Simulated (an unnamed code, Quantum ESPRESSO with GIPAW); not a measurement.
# RbAlF4: from the crystal structure to its NMR spectrum

What would the 19F NMR spectrum of RbAlF4 look like, and which site gives which line?

Calculated with Quantum ESPRESSO with GIPAW 8.0dev (patched build); DFT, PBEsol, plane-wave PAW (pslibrary 1.0.0 recipes), scalar-relativistic, GIPAW; a patched development version of the program.

## Step 1: The structure

It takes space group P4/mmm (No. 123, tetragonal). The conventional cell has a = 3.659 Å, b = 3.659 Å, c = 6.306 Å, α = 90.00°, β = 90.00°, γ = 90.00°. Rb has 16 F at 2.93 to 3.65 Å and 4 Rb at 3.66 Å nearest. Nearest to Al lie 6 F at 1.77 to 1.83 Å. Nearest to F lie 1 Al at 1.77 Å and 4 Rb at 2.93 Å. Nearest to F lie 2 Al at 1.83 Å and 4 Rb at 3.65 Å. Farther neighbours and most contacts between anions are not listed.

The cell is an entry of the Crystallography Open Database; it need not be the form that is stable at ambient conditions.

This structure had its atoms relaxed beforehand (DFT, PBEsol, plane-wave PAW, default files (PAW set soft_2), scalar-relativistic, the unnamed code), starting from the database entry, since shieldings follow bond lengths closely.

## Step 2: The SCF step

The shielding is a linear response of the occupied states, which this run provides. It is converged far beyond what an energy needs, since the response uses the wavefunctions themselves. No empty states are asked for: the response is solved without them. The mesh has a spacing of 0.35 Å⁻¹ at most. The PAW files were made with ld1.x from the pslibrary 1.0.0 recipes, with GIPAW reconstruction switched on (the recipe of F slightly mended, as the packaged one fails to give a sound file).

File scf.in:

```
&control
  calculation = 'scf'
  prefix = 'x'
  outdir = './tmp/'
  pseudo_dir = './'
/
&system
  ibrav = 0
  nat = 6
  ntyp = 3
  ecutwfc = 55
  ecutrho = 330
  nbnd = 20
/
&electrons
  conv_thr = 1.0d-10
  mixing_beta = 0.7
  electron_maxstep = 100
/
ATOMIC_SPECIES
  Rb 85.468 Rb.pbesol-spn-kjpaw_psl.1.0.0-gipaw.UPF
  Al 26.982 Al.pbesol-n-kjpaw_psl.1.0.0-gipaw.UPF
  F 18.998 F.pbesol-n-kjpaw_psl.1.0.0-gipaw.UPF
CELL_PARAMETERS angstrom
  3.65860000 0.00000000 0.00000000
  0.00000000 3.65860000 0.00000000
  0.00000000 0.00000000 6.30610000
ATOMIC_POSITIONS crystal
  Rb 0.50000000 0.50000000 0.50000000
  Al -0.00000000 0.00000000 0.00000000
  F 0.00000000 0.00000000 0.71875810
  F 0.00000000 0.00000000 0.28124190
  F -0.00000000 0.50000000 0.00000000
  F 0.50000000 0.00000000 0.00000000
K_POINTS automatic
  5 5 3 1 1 1
```

Run with:

```console
mpirun -np 4 pw.x -nk 4 -in scf.in > scf.out
```

The log of the run:

```text
using ibrav=0 with symmetry is DISCOURAGED, use correct ibrav instead

     bravais-lattice index     =            0
     lattice parameter (alat)  =       6.9138  a.u.
     unit-cell volume          =     569.6227 (a.u.)^3
     number of atoms/cell      =            6
     number of atomic types    =            3
     number of electrons       =        40.00
     number of Kohn-Sham states=           20
     kinetic-energy cutoff     =      55.0000  Ry
     charge density cutoff     =     330.0000  Ry
     scf convergence threshold =      1.0E-10
     mixing beta               =       0.7000
     number of iterations used =            8  plain     mixing
     Exchange-correlation= SLA-PW-PSX-PSC
                           (   1   4  10   8   0   0   0)
[...]
Rb                9.00    85.46800     Rb( 1.00)
     Al                3.00    26.98200     Al( 1.00)
     F                 7.00    18.99800     F ( 1.00)

     16 Sym. Ops., with inversion, found
[...]
number of k points=    12
[...]
Dense  grid:    57641 G-vectors     FFT dimensions: (  40,  40,  72)

     Smooth grid:    31389 G-vectors     FFT dimensions: (  36,  36,  60)

     Check: negative core charge=   -0.000002

     Initial potential from superposition of free atoms

     starting charge      39.9757, renormalised to      40.0000
     Starting wfcs are   28 randomized atomic wfcs

     Self-consistent Calculation

     iteration #  1     ecut=    55.00 Ry     beta= 0.70
     Davidson diagonalization with overlap
     ethr =  1.00E-02,  avg # of iterations =  2.0

     total energy              =    -510.30445235 Ry
     estimated scf accuracy    <       0.62495055 Ry

     iteration #  2     ecut=    55.00 Ry     beta= 0.70
     Davidson diagonalization with overlap
     ethr =  1.56E-03,  avg # of iterations =  2.6

     total energy              =    -510.50506941 Ry
     estimated scf accuracy    <       0.48043253 Ry

     iteration #  3     ecut=    55.00 Ry     beta= 0.70
     Davidson diagonalization with overlap
     ethr =  1.20E-03,  avg # of iterations =  2.0

     total energy              =    -510.58773326 Ry
     estimated scf accuracy    <       0.00582750 Ry

[...]
total energy              =    -510.59050069 Ry
[...]
iteration # 10     ecut=    55.00 Ry     beta= 0.70
     Davidson diagonalization with overlap
     ethr =  2.97E-11,  avg # of iterations =  2.6

     total energy              =    -510.59050070 Ry
     estimated scf accuracy    <          3.9E-10 Ry

     iteration # 11     ecut=    55.00 Ry     beta= 0.70
     Davidson diagonalization with overlap
     ethr =  9.65E-13,  avg # of iterations =  3.7

     End of self-consistent calculation
     [one-electron energies left out]

!    total energy              =    -510.59050070 Ry
     total all-electron energy =     -7241.082546 Ry
     estimated scf accuracy    <          3.8E-11 Ry

     The total energy is the sum of the following terms:
     one-electron contribution =    -110.93157538 Ry
     hartree contribution      =      80.22261294 Ry
     xc contribution           =     -60.03153015 Ry
     ewald contribution        =    -164.86893298 Ry
     one-center paw contrib.   =    -254.98107513 Ry

     convergence has been achieved in  11 iterations
[...]
JOB DONE.
```

It converged in 11 cycles to an estimated accuracy of 4e-11 Ry, on 12 irreducible k-points.

## Step 3: GIPAW: job nmr

The job finds the current that a weak uniform field induces (applied as a long wave, q_gipaw) and the field that this current makes at each nucleus. On atoms with p or d valence electrons much of the paramagnetic part arises close to the nucleus, where the PAW partial waves rebuild the true states. pawproj makes the reconstruction use the PAW data sets' own projectors.

File nmr.in:

```
&inputgipaw
  job = 'nmr'
  prefix = 'x'
  tmp_dir = './tmp/'
  restart_mode = 'from_scratch'
  verbosity = 'low'
  q_gipaw = 0.01
  spline_ps = .true.
  conv_threshold = 1.0d-14
  use_nmr_macroscopic_shape = .false.
  pawproj(1) = .true.
  pawproj(2) = .true.
  pawproj(3) = .true.
/
```

Run with:

```console
mpirun -np 4 gipaw.x -in nmr.in > nmr.out
```

The log of the run:

```text
[banner, memory and clock lines left out]
[a note of our patched build left out]

     Parallelizing q-star over 1 images

     IMPORTANT: XC functional enforced from input :
     Exchange-correlation= PBESOL
                           (   1   4  10   8   0   0   0)
     Any further DFT definition will be discarded
     Please, verify this is what you really want

     Check: negative core charge=   -0.000002
[...]
projs nearly linearly dependent: l=0  n1,n2= 1, 2  s=  0.99580793
[...]
alpha_pv=     45.2537 eV

     spline_ps is .false., expect some extrapolation errors

     q-space interpolation up to    66.00 Rydberg

     GIPAW job: nmr
     NMR macroscopic correction: no
[...]
Computing the magnetic susceptibility     isolve=0    ethr=  0.1000E-13
     Starting from scratch
     k-point #    1 of    12      pool #  1
[...]
End of magnetic susceptibility calculation

     f-sum rule (1st term):
           -35.7782          0.0000          0.0000
             0.0000        -35.7782          0.0000
             0.0000          0.0000        -35.7751

     f-sum rule (2nd term):
            -1.5059          0.0000          0.0000
             0.0000         -1.5059          0.0000
             0.0000          0.0000         -1.5091

     f-sum rule (should be   -37.2739):
           -37.2842          0.0000          0.0000
             0.0000        -37.2842          0.0000
             0.0000          0.0000        -37.2842

[... susceptibilities left out ...]
     Contributions to the NMR chemical shifts: -------------------------------

     Macroscopic shape contribution in ppm:                    0.00
             0.0000          0.0000          0.0000
             0.0000          0.0000          0.0000
             0.0000          0.0000          0.0000

     Core contribution in ppm:

     Atom  1  Rb  pos: (  0.500000  0.500000  0.861819)  core sigma:        3326.77
     Atom  2  Al  pos: (  0.000000  0.000000  0.000000)  core sigma:         765.91
     Atom  3  F   pos: (  0.000000  0.000000  1.238878)  core sigma:         305.83
     Atom  4  F   pos: (  0.000000  0.000000  0.484759)  core sigma:         305.83
     Atom  5  F   pos: (  0.000000  0.500000  0.000000)  core sigma:         305.83
     Atom  6  F   pos: (  0.500000  0.000000  0.000000)  core sigma:         305.83

     Bare contribution in ppm:

     Atom  1  Rb  pos: (  0.500000  0.500000  0.861819)  bare sigma:         110.29
[...]
Atom  2  Al  pos: (  0.000000  0.000000  0.000000)  bare sigma:         -17.94
[...]
Atom  3  F   pos: (  0.000000  0.000000  1.238878)  bare sigma:          90.45
[...]
Atom  4  F   pos: (  0.000000  0.000000  0.484759)  bare sigma:          90.45
[...]
Atom  5  F   pos: (  0.000000  0.500000  0.000000)  bare sigma:          93.99
[...]
Atom  6  F   pos: (  0.500000  0.000000  0.000000)  bare sigma:          93.99
[...]
Diamagnetic contribution in ppm:

     Atom  1  Rb  pos: (  0.500000  0.500000  0.861819)  dia sigma:         -15.99
[...]
Atom  2  Al  pos: (  0.000000  0.000000  0.000000)  dia sigma:           2.08
[...]
Atom  3  F   pos: (  0.000000  0.000000  1.238878)  dia sigma:          43.31
[...]
Atom  4  F   pos: (  0.000000  0.000000  0.484759)  dia sigma:          43.31
[...]
Atom  5  F   pos: (  0.000000  0.500000  0.000000)  dia sigma:          43.73
[...]
Atom  6  F   pos: (  0.500000  0.000000  0.000000)  dia sigma:          43.73
[...]
Paramagnetic contribution in ppm:

     Atom  1  Rb  pos: (  0.500000  0.500000  0.861819)  para sigma:        -975.87
[...]
Atom  2  Al  pos: (  0.000000  0.000000  0.000000)  para sigma:        -191.38
[...]
Atom  3  F   pos: (  0.000000  0.000000  1.238878)  para sigma:         160.08
[...]
Atom  4  F   pos: (  0.000000  0.000000  0.484759)  para sigma:         160.08
[...]
Atom  5  F   pos: (  0.000000  0.500000  0.000000)  para sigma:         169.03
[...]
Atom  6  F   pos: (  0.500000  0.000000  0.000000)  para sigma:         169.03
[...]
Paramagnetic US occ-occ contribution in ppm:

     Atom  1  Rb  pos: (  0.500000  0.500000  0.861819)  para_oo sigma:          -2.41
[...]
Atom  2  Al  pos: (  0.000000  0.000000  0.000000)  para_oo sigma:          -2.39
[...]
Atom  3  F   pos: (  0.000000  0.000000  1.238878)  para_oo sigma:          -1.05
[...]
Atom  4  F   pos: (  0.000000  0.000000  0.484759)  para_oo sigma:          -1.05
[...]
Atom  5  F   pos: (  0.000000  0.500000  0.000000)  para_oo sigma:          -1.36
[...]
Atom  6  F   pos: (  0.500000  0.000000  0.000000)  para_oo sigma:          -1.36
[...]
Paramagnetic US L_R Q_R contribution in ppm:

     Atom  1  Rb  pos: (  0.500000  0.500000  0.861819)  para_lq sigma:         719.88
[...]
Atom  2  Al  pos: (  0.000000  0.000000  0.000000)  para_lq sigma:          -7.80
[...]
Atom  3  F   pos: (  0.000000  0.000000  1.238878)  para_lq sigma:        -302.57
[...]
Atom  4  F   pos: (  0.000000  0.000000  0.484759)  para_lq sigma:        -302.57
[...]
Atom  5  F   pos: (  0.000000  0.500000  0.000000)  para_lq sigma:        -297.28
[...]
Atom  6  F   pos: (  0.500000  0.000000  0.000000)  para_lq sigma:        -297.28
[...]
Total NMR chemical shifts in ppm: ---------------------------------------
     (adopting the Simpson convention for anisotropy and asymmetry)-----------

     Atom  1  Rb  pos: (  0.500000  0.500000  0.861819)  Total sigma:        3162.67
          3183.4050         -0.0000          0.0000
             0.0000       3183.4050         -0.0000
             0.0000         -0.0000       3121.1944

     Rb      1    anisotropy:    -62.21    eta:    0.0000
[...]
Atom  2  Al  pos: (  0.000000  0.000000  0.000000)  Total sigma:         548.48
           534.7423         -0.0000         -0.0000
            -0.0000        534.7423         -0.0000
             0.0000          0.0000        575.9512

     Al      2    anisotropy:     41.21    eta:    0.0000
[...]
Atom  3  F   pos: (  0.000000  0.000000  1.238878)  Total sigma:         296.05
           285.7439         -0.0000          0.0000
             0.0000        285.7439          0.0000
             0.0000         -0.0000        316.6723

     F       3    anisotropy:     30.93    eta:    0.0000
[...]
Atom  4  F   pos: (  0.000000  0.000000  0.484759)  Total sigma:         296.05
[... its tensor is left out ...]
     Atom  5  F   pos: (  0.000000  0.500000  0.000000)  Total sigma:         313.94
           284.8348          0.0000          0.0000
            -0.0000        363.7761          0.0000
             0.0000          0.0000        293.2053

     F       5    anisotropy:     74.76    eta:    0.1680
[...]
Atom  6  F   pos: (  0.500000  0.000000  0.000000)  Total sigma:         313.94
[... its tensor is left out ...]
```

The f-sum rule is met to 0.010 of 37.3 (0.03 %). Converged shieldings require that this miss be small, but a small miss does not prove them.

From the symmetric part of each tensor, with principal values σ11 ≤ σ22 ≤ σ33: σ_iso is their mean, the span is σ33 − σ11 and the skew 3(σ_iso − σ22)/span. (gipaw.x prints an anisotropy in another convention.)

```tsv
site	atom no.	atoms in cell	σ_iso (ppm)	span (ppm)	skew
Rb	1	1	3163	62	-1.00
Al	2	1	548.5	41.2	1.00
F(1)	3	2	296.1	30.9	1.00
F(2)	5	2	313.9	78.9	0.79
```

The macroscopic shape term is switched off. For a spherical sample the valence susceptibility of this run would add about 8 ppm to every site, a rough estimate, since the susceptibility converges slowly and lacks part of the PAW terms. Differences within the crystal don't depend on it, but shieldings of different compounds can't be compared to better than a few ppm without it.

An axis of order three or more runs through Rb, Al and F(1), so two principal values coincide and the skew is ±1. In this run the largest span is that of F(2) (site symmetry mmm), with principal values 284.8, 293.2 and 363.8 ppm. On F(1) the most shielded direction lies along its short bond to Al: a field along the bond can't mix the bonding orbital with those across it, so the paramagnetic term is smallest there.

How the isotropic values are made up (ppm). The core part is that of the free atom's core; bare is the current of the smooth valence states; the last two are what the PAW spheres add to the diamagnetic and the paramagnetic current:

```tsv
site	core	bare	reconstruction, dia	reconstruction, para
Rb	3326.8	110.3	-16.0	-258.4
Al	765.9	-17.9	2.1	-201.6
F(1)	305.8	90.4	43.3	-143.5
F(2)	305.8	94.0	43.7	-129.6
```

## Step 4: Electric field gradients

27Al and 87Rb have a quadrupole moment, which couples to the field gradient and broadens the lines. The gradient is a property of the ground-state density and needs no response; it is taken from a second code that counts the whole PAW charge. C_Q = eQV_zz/h, with Q = 0.1466 barn for 27Al, 0.1335 barn for 87Rb.

This step: DFT, PBEsol, plane-wave PAW, default files (PAW set soft_2), scalar-relativistic, field gradients (unnamed code), on the same atoms.

File input.yaml:

```yaml
crystal:
  lattice:
    - [3.6586, 0.0, 0.0]
    - [0.0, 3.6586, 0.0]
    - [0.0, 0.0, 6.3061]
  atoms:
    - { symbol: Rb, position: [0.5, 0.5, 0.5] }
    - { symbol: Al, position: [0.0, 0.0, 0.0] }
    - { symbol: F, position: [0.0, 0.0, 0.7187581039] }
    - { symbol: F, position: [0.0, 0.0, 0.2812418961] }
    - { symbol: F, position: [0.0, 0.5, 0.0] }
    - { symbol: F, position: [0.5, 0.0, 0.0] }
kpoints:
  mp_grid: { grid: [5, 5, 3] }
scf:
  occupations: { method: fixed }
hamiltonian:
  xc: pbesol
output:
  forces: false
  stress: false
  efg: { quadrupole_moments_barn: { Rb: 0.1335, Al: 0.1466 } }
  write_density: true
  write_potential: true
  elf: true
  volumetric_format: npy
```

Run with:

```console
dft run input.yaml --threads 4 --pin off --max-ram 8192MiB --backend cpu --events-out ev --progress --plain --runs-dir out
```

The log of the run:

```text
[... set-up, SCF cycles and energies left out ...]
--- PAW observables at the nuclei: V_zz in 10²¹ V/m², potentials from the cell's mean, atoms counted from 1 ---
  atom   1  Rb V_zz =    +0.451481   η = 0.0000   by run symmetry: allowed   C_q = +1.4574 MHz
  atom   2  Al V_zz =    -2.528280   η = 0.0000   by run symmetry: allowed   C_q = -8.9622 MHz
  atom   3  F  V_zz =    +6.049485   η = 0.0000   by run symmetry: allowed
  atom   4  F  V_zz =    +6.049485   η = 0.0000   by run symmetry: allowed
  atom   5  F  V_zz =   +11.866336   η = 0.0456   by run symmetry: allowed
  atom   6  F  V_zz =   +11.866336   η = 0.0456   by run symmetry: allowed
--- Band table (eV; the first three rows and the last of 12) ---
  k-point 0: bands = ["-20.8149", "-19.6929", "-18.5623", "-17.7513", "-17.6520", "-4.8636", "-4.5516", "-4.5516", "-2.7802", "-2.7802", "-1.2272", "-0.8953", "0.4955", "0.6604", "0.6604", "1.0148", "1.0148", "1.2202", "1.4191", "1.4191", "8.8376", "10.8030", "11.6681", "13.2895", "13.9195", "15.3736"]
  k-point 1: bands = ["-20.8077", "-19.7048", "-18.5623", "-17.7832", "-17.6149", "-4.8529", "-4.5436", "-4.5436", "-2.7989", "-2.7989", "-1.5109", "-0.3219", "0.4927", "0.6600", "0.6600", "0.8000", "1.0582", "1.0582", "1.3905", "1.3905", "9.6045", "10.8722", "11.1923", "12.5360", "14.5099", "15.4687"]
  k-point 2: bands = ["-20.7737", "-19.5821", "-18.6486", "-17.7398", "-17.6888", "-4.8782", "-4.8233", "-4.4984", "-2.9318", "-2.6757", "-1.1420", "-0.6016", "0.0783", "0.4400", "0.4674", "1.0388", "1.0499", "1.1461", "1.3569", "1.4981", "9.6506", "11.2770", "12.2226", "13.1894", "13.7334", "15.2192"]
  k-point 11: bands = ["-20.6351", "-19.0565", "-18.9332", "-17.8259", "-17.7331", "-5.2422", "-5.2238", "-4.7476", "-4.3199", "-1.3889", "-1.0501", "-0.9465", "-0.6518", "-0.2685", "0.5884", "0.8518", "0.9057", "1.3708", "1.7264", "1.7792", "12.2808", "12.6246", "12.9030", "13.2498", "14.6486", "15.3129"]

[the lines on potentials at the nuclei are left out]
```

The job ended after 1.4 s (4 threads; peak memory 0.38 GiB).

The same from gipaw.x, job efg, which warns that it leaves out the neighbours' augmentation charge. V_zz in 10²¹ V/m²:

```tsv
site	unnamed code	gipaw.x	η_Q, first	η_Q, second
Rb	0.451	0.789	0.00	0.00
Al	-2.528	-2.764	0.00	0.00
F(1)	6.049	6.357	0.00	0.00
F(2)	11.866	12.263	0.05	0.08
```

Among gradients over 0.05 the ratio is farthest from one on Rb, by 75 %; the first column is used below.

Among nuclei of half-integer spin the second-order effect is largest for 27Al on Al (spin 5/2, C_Q -8.96 MHz): at 9.4 T it moves the centre of gravity of the MAS line by -44 ppm from δ_iso, and by a quarter of that at twice the field, by δ_Q = −(3/40)(C_Q/ν0)²(1 + η²/3)[I(I+1) − 3/4]/[I²(2I−1)²] × 10⁶ ppm with ν0 = 104.4 MHz.

[end of part 1 of 2]

[Banner, clock, file and message-heading lines were taken out of the pw.x and gipaw.x logs.]

[Logs are printed without paths, hosts, clocks, repeated set-up lines and the standing remarks that a program may print on its own settings, such as how far it seeks lower states.]

[Hosts, paths, dates, database ids (printed as entryN), source tags and the programs' standing remarks are cut or masked in the printed files.]

[Where no reference line passes its bar on scatter, no shift is given, so a measured shift of this compound may stand uncompared.]
